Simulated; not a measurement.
# What other settings do to the phonons of YbAs (Fm-3m), part 2 of 2

Which inputs matter for the phonons of YbAs (Fm-3m), and which break the run?

DFT PBE+U, scalar-relativistic, plane waves, PAW.

So far, highest frequency on the path or at a solved wavevector (cm⁻¹): step 3 (response at finite wavevector) 154.

### 5. Test: a typed displacement of 0.0005 Å

The change under test: a typed displacement of 0.0005 Å. A short step drowns in force noise and a long one picks up anharmonic terms. Against the base run the input also has finite displacements, to which this key belongs, in place of linear response, in a 2×2×2 supercell.

input.yaml reads:

```yaml
crystal:
  lattice:
    - [0.0, 2.9551697749, 2.9551697749]
    - [2.9551697749, 0.0, 2.9551697749]
    - [2.9551697749, 2.9551697749, 0.0]
  atoms:
    - { symbol: Yb, position: [0.0, 0.0, 0.0] }
    - { symbol: As, position: [0.5, 0.5, 0.5] }
kpoints:
  mp_grid: { grid: [12, 12, 12] }
hamiltonian:
  xc: pbe
  hubbard: { sites: [{ species: Yb, l: f, u_eff: 6.0 }] }
scf:
  occupations: { method: methfessel_paxton, width: 0.2 }
output:
  eigenvalues: true
phonons:
  method: fd
  supercell: [2, 2, 2]
  temperatures: { t_max: 1000, t_step: 50 }
  qpath:
    path:
      - [[0.0, 0.0, 0.0], [0.5, 0.0, 0.5], [0.625, 0.25, 0.625]]
      - [[0.375, 0.375, 0.75], [0.0, 0.0, 0.0], [0.5, 0.5, 0.5], [0.5, 0.25, 0.75], [0.5, 0.0, 0.5]]
    npoints: 10
  amplitude: 0.0005
```

Command:

```sh
$ dft run input.yaml --threads 8 --pin off --max-ram 14336MiB --backend cpu --events-out ev --progress --plain --runs-dir out
```

Numbers of over 12 decimals in the logs are rounded to 6 here.

What it wrote:

```text
[...]
Crystal: 16 atoms, lattice volume = 412.921 Å³
Basis set: ecut = 420 eV, 7991 PW (Γ), exchange–correlation on 120×120×120 points (8 copies of the dense FFT grid, shifted against one another)
Bands: 192, of which v1, the nominal top of the filled ones, is band 156 counted from 1 (155 counted from 0)
Symmetry: 384 space group operations
k-points: 16 of 216
[...]
SCF iter  16: F=-149220.564180 eV  HF=-149220.564180 eV  |F-HF|=0.00e0  |Δ(HF+E_count)|=    0.00e0  S|Δr|=    0.00e0  Δρ=9.11e-9  dr2=4.62e-13  ethr=1.00e-12  ⟨swp⟩=5.6  Hψ=12881  notcnv=0
SCF 1 converged in 16 iterations: F = -149220.564180 eV  dr2 = 4.62e-13
[...]
Symmetry: 8 space group operations
k-points: 30 of 216 (time reversal used)
[...]
SCF iter  17: F=-149220.564179 eV  HF=-149220.564179 eV  |F-HF|=2.91e-11  |Δ(HF+E_count)|=  2.91e-11  S|Δr|=    0.00e0  Δρ=3.53e-9  dr2=5.39e-14  ethr=1.00e-12  ⟨swp⟩=5.0  Hψ=21328  notcnv=0
SCF 2 converged in 17 iterations: F = -149220.564179 eV  dr2 = 5.39e-14
[...]
SCF iter  15: F=-149220.564179 eV  HF=-149220.564179 eV  |F-HF|=0.00e0  |Δ(HF+E_count)|=  2.91e-11  S|Δr|=    0.00e0  Δρ=5.65e-9  dr2=2.07e-13  ethr=1.00e-12  ⟨swp⟩=4.0  Hψ=27863  notcnv=0
SCF 3 converged in 15 iterations: F = -149220.564179 eV  dr2 = 2.07e-13
[...]
SCF converged after 16 iterations
[...]
Free energy (F): -149220.564180 eV
[...]
Internal energy: -149220.550677 eV  (E = F + TS)
E sigma→0 (E₀):  -149220.560804 eV
Entropy (-TS):   -0.013503 eV (-0.844 meV/atom)
Fermi energy:    10.341325 eV
[...]
--- Band table (eV; the first three rows and the last of 16) ---
  k-point 0: bands = [... 152 lower, 10.6874, 10.6874, 10.6874, 10.6874, 10.6874, 11.8318, 11.8318, 11.8318, ... 32 higher]
  k-point 1: bands = [... 152 lower, 10.3032, 10.3032, 10.6167, 10.6167, 10.6167, 11.2158, 11.5788, 11.5788, ... 32 higher]
  k-point 2: bands = [... 152 lower, 10.1067, 10.1067, 10.2505, 10.4313, 10.4313, 10.4313, 11.0632, 11.0632, ... 32 higher]
  k-point 15: bands = [... 152 lower, 10.0540, 10.0540, 10.1138, 10.1138, 10.5774, 10.5774, 10.5904, 10.5904, ... 32 higher]
--- Phonons: 2 displaced members + reference (amplitude 0.0005 Å, Σ member SCF iterations 32) ---
  symmetry images taken by strict's conditions (phonons.symmetry_images: auto; settled by no image being taken that strict refuses)
  ASR residual: 3.507e-5 → 0.000e0 eV/Å²; symmetrization residual: 6.236e-5 eV/Å²
  largest component of a force at the reference: 1.0e-28 eV/Å
  ASR residual per site (eV/Å²): 3.51e-5 2.76e-5
  Γ frequencies (cm⁻¹): 0.00 0.00 0.00 154.23 154.23 154.23
[...]
```

Wall time 96 s (8 threads of Intel Xeon Platinum 8488C (Sapphire Rapids), shared host); peak memory 5.2 GiB.

Numbers from this step:

```yaml
atoms_in_the_supercell: 16
sum_rule_residual_before_enforcement: 3.51e-5 eV/Å²
lowest_frequency_on_the_path: -4.785 cm⁻¹
```

Patterns of degenerate modes are one choice out of their space. Modes at Γ, with each element's share of the kinetic energy:

```csv
mode,frequency (cm⁻¹),symmetry,Yb %,As %
1,0.0,acoustic,70,30
2,0.0,acoustic,70,30
3,0.0,acoustic,70,30
4,154.2,T1u,30,70
5,154.2,T1u,30,70
6,154.2,T1u,30,70
```

With finite displacements and a typed displacement of 0.0005 Å in place of linear response, the modes at Γ move by less than 0.1 cm⁻¹.

### 6. Test: Gaussian smearing 0.01 eV

The change under test: Gaussian smearing 0.01 eV. Smearing changes how the states near the Fermi level or the gap screen a displacement. Against the base run the input also has a 2×2×2 q mesh.

input.yaml: that of step 5 with these lines changed.

```diff
@@ -14,3 +14,4 @@
 scf:
-  occupations: { method: methfessel_paxton, width: 0.2 }
+  occupations: { method: gaussian, width: 0.01 }
+  convergence: { dr2_threshold: 1.0e-10 }
 output:
@@ -18,4 +19,4 @@
 phonons:
-  method: fd
-  supercell: [2, 2, 2]
+  method: dfpt
+  qmesh: [2, 2, 2]
   temperatures: { t_max: 1000, t_step: 50 }
@@ -26,2 +27 @@
     npoints: 10
-  amplitude: 0.0005
```

What it wrote:

```text
[...]
Crystal: 2 atoms, lattice volume = 51.615 Å³
Basis set: ecut = 420 eV, 965 PW (Γ), exchange–correlation on 60×60×60 points (8 copies of the dense FFT grid, shifted against one another)
Bands: 24, of which v1, the nominal top of the filled ones, is band 20 counted from 1 (19 counted from 0)
Symmetry: 48 space group operations
k-points: 163 of 1728 (irreducible under 8 space group operations, time reversal used)
[...]
SCF iter  12: F=-18652.568455 eV  HF=-18652.568455 eV  |F-HF|=5.46e-11  |Δ(HF+E_count)|=   1.85e-9  Δρ=3.80e-7  dr2=6.14e-11  ethr=1.00e-12  ⟨swp⟩=9.2  Hψ=30577  notcnv=0
SCF 1 converged in 12 iterations: F = -18652.568455 eV  dr2 = 6.14e-11
[...]
SCF converged after 12 iterations
Free energy (F): -18652.568455 eV
[...]
Internal energy: -18652.568156 eV  (E = F + TS)
E sigma→0 (E₀):  -18652.568306 eV
Entropy (-TS):   -0.000300 eV (-0.150 meV/atom)
Fermi energy:    10.340262 eV
[...]
--- Band table (eV; the first three rows and the last of 163) ---
  k-point 0: bands = [... 16 lower, 9.2598, 11.8328, 11.8328, 11.8328, 13.9230, 13.9230, 13.9230, 14.1173]
  k-point 1: bands = [... 16 lower, 9.2600, 11.2163, 11.5793, 11.5793, 13.9564, 14.0772, 14.0772, 14.7746]
  k-point 2: bands = [... 16 lower, 9.2605, 10.2518, 11.0637, 11.0637, 13.9823, 14.4404, 14.4404, 16.0150]
  k-point 162: bands = [... 16 lower, 9.3149, 9.3333, 9.3333, 9.5838, 15.0945, 15.0945, 15.4535, 17.5893]
Occupation matrices written to <dir>
[...]
ASR residual: 3.575e-4 → 0.000e0 eV/Å²; symmetrization residual: 3.671e-7 eV/Å²
  ASR residual per site (eV/Å²): 3.57e-4 8.73e-5
  Γ frequencies (cm⁻¹): 0.00 0.00 0.00 154.05 154.05 154.05
--- Phonons (arbitrary-q DFPT): 3 irreducible q on the 2×2×2 mesh ---
[...]
interpolated dispersion: 62 rows × 6 modes
[...]
```

It took 53 s on 8 threads; peak memory 3 GiB.

This step gave:

```
sum-rule residual before enforcement                    : 3.57e-4 eV/Å²
lowest frequency on the path                            : -1.663 cm⁻¹
highest frequency on the path or at a solved wavevector : 154.1 cm⁻¹
highest optical mode at the zone centre (no LO-TO term) : 154.1 cm⁻¹
lowest optical zone-centre mode                         : 154.1 cm⁻¹
lowest mode on the q mesh (acoustic modes at Γ apart)   : 43.61 cm⁻¹
```

Frequencies (cm⁻¹) solved at each irreducible wavevector; negative means imaginary. Frequencies by wavevector, by row:

```csv
q in reciprocal lattice units,star,mode 1,mode 2,mode 3,mode 4,mode 5,mode 6
0 0 0,1,0,0,0,154.1,154.1,154.1
0 0 -0.5,4,80.9,80.9,88.7,95.5,113.4,113.4
0 -0.5 -0.5,3,43.6,43.6,63.1,134.8,134.8,148.4
```

Patterns of degenerate modes are one choice out of their space. Modes at Γ, with each element's share of the kinetic energy:

| mode | frequency (cm⁻¹) | symmetry | Yb % | As % |
| --- | --- | --- | --- | --- |
| 1 | 0.0 | acoustic | 70 | 30 |
| 2 | 0.0 | acoustic | 70 | 30 |
| 3 | 0.0 | acoustic | 70 | 30 |
| 4 | 154.1 | T1u | 30 | 70 |
| 5 | 154.1 | T1u | 30 | 70 |
| 6 | 154.1 | T1u | 30 | 70 |

With Gaussian smearing 0.01 eV the modes at Γ move by up to 0.2 cm⁻¹.

### 7. Results

```
highest optical mode at the zone centre (no LO-TO term), base                             : 154 cm⁻¹
lowest optical zone-centre mode, base                                                     : 154 cm⁻¹
highest optical mode at the zone centre (no LO-TO term), a typed displacement of 0.0005 Å : 154 cm⁻¹
lowest optical zone-centre mode, a typed displacement of 0.0005 Å                         : 154 cm⁻¹
highest optical mode at the zone centre (no LO-TO term), Gaussian smearing 0.01 eV        : 154 cm⁻¹
lowest optical zone-centre mode, Gaussian smearing 0.01 eV                                : 154 cm⁻¹
```

With a path without a q mesh the run was refused at the start: a path without a q mesh. With finite displacements and a typed displacement of 0.0005 Å in place of linear response, the modes at Γ move by less than 0.1 cm⁻¹. With Gaussian smearing 0.01 eV the modes at Γ move by up to 0.2 cm⁻¹. With no gap, or one that is small against the smearing, the frequencies hang on the k mesh and the smearing, most of all near Kohn anomalies. The phonon runs are without spin polarisation, although the cell has an odd electron count. Spin-orbit coupling is left out, which can matter for the heavy elements here. These are harmonic frequencies at zero temperature: anharmonic shifts, linewidths and thermal expansion are left out.

[Logs are printed without paths, hosts, clocks, repeated set-up lines and the standing remarks that a program may print on its own settings, such as how far it seeks lower states.]

[Hosts, paths, dates, database ids (printed as entryN), source tags and the programs' standing remarks are cut or masked in the printed files.]
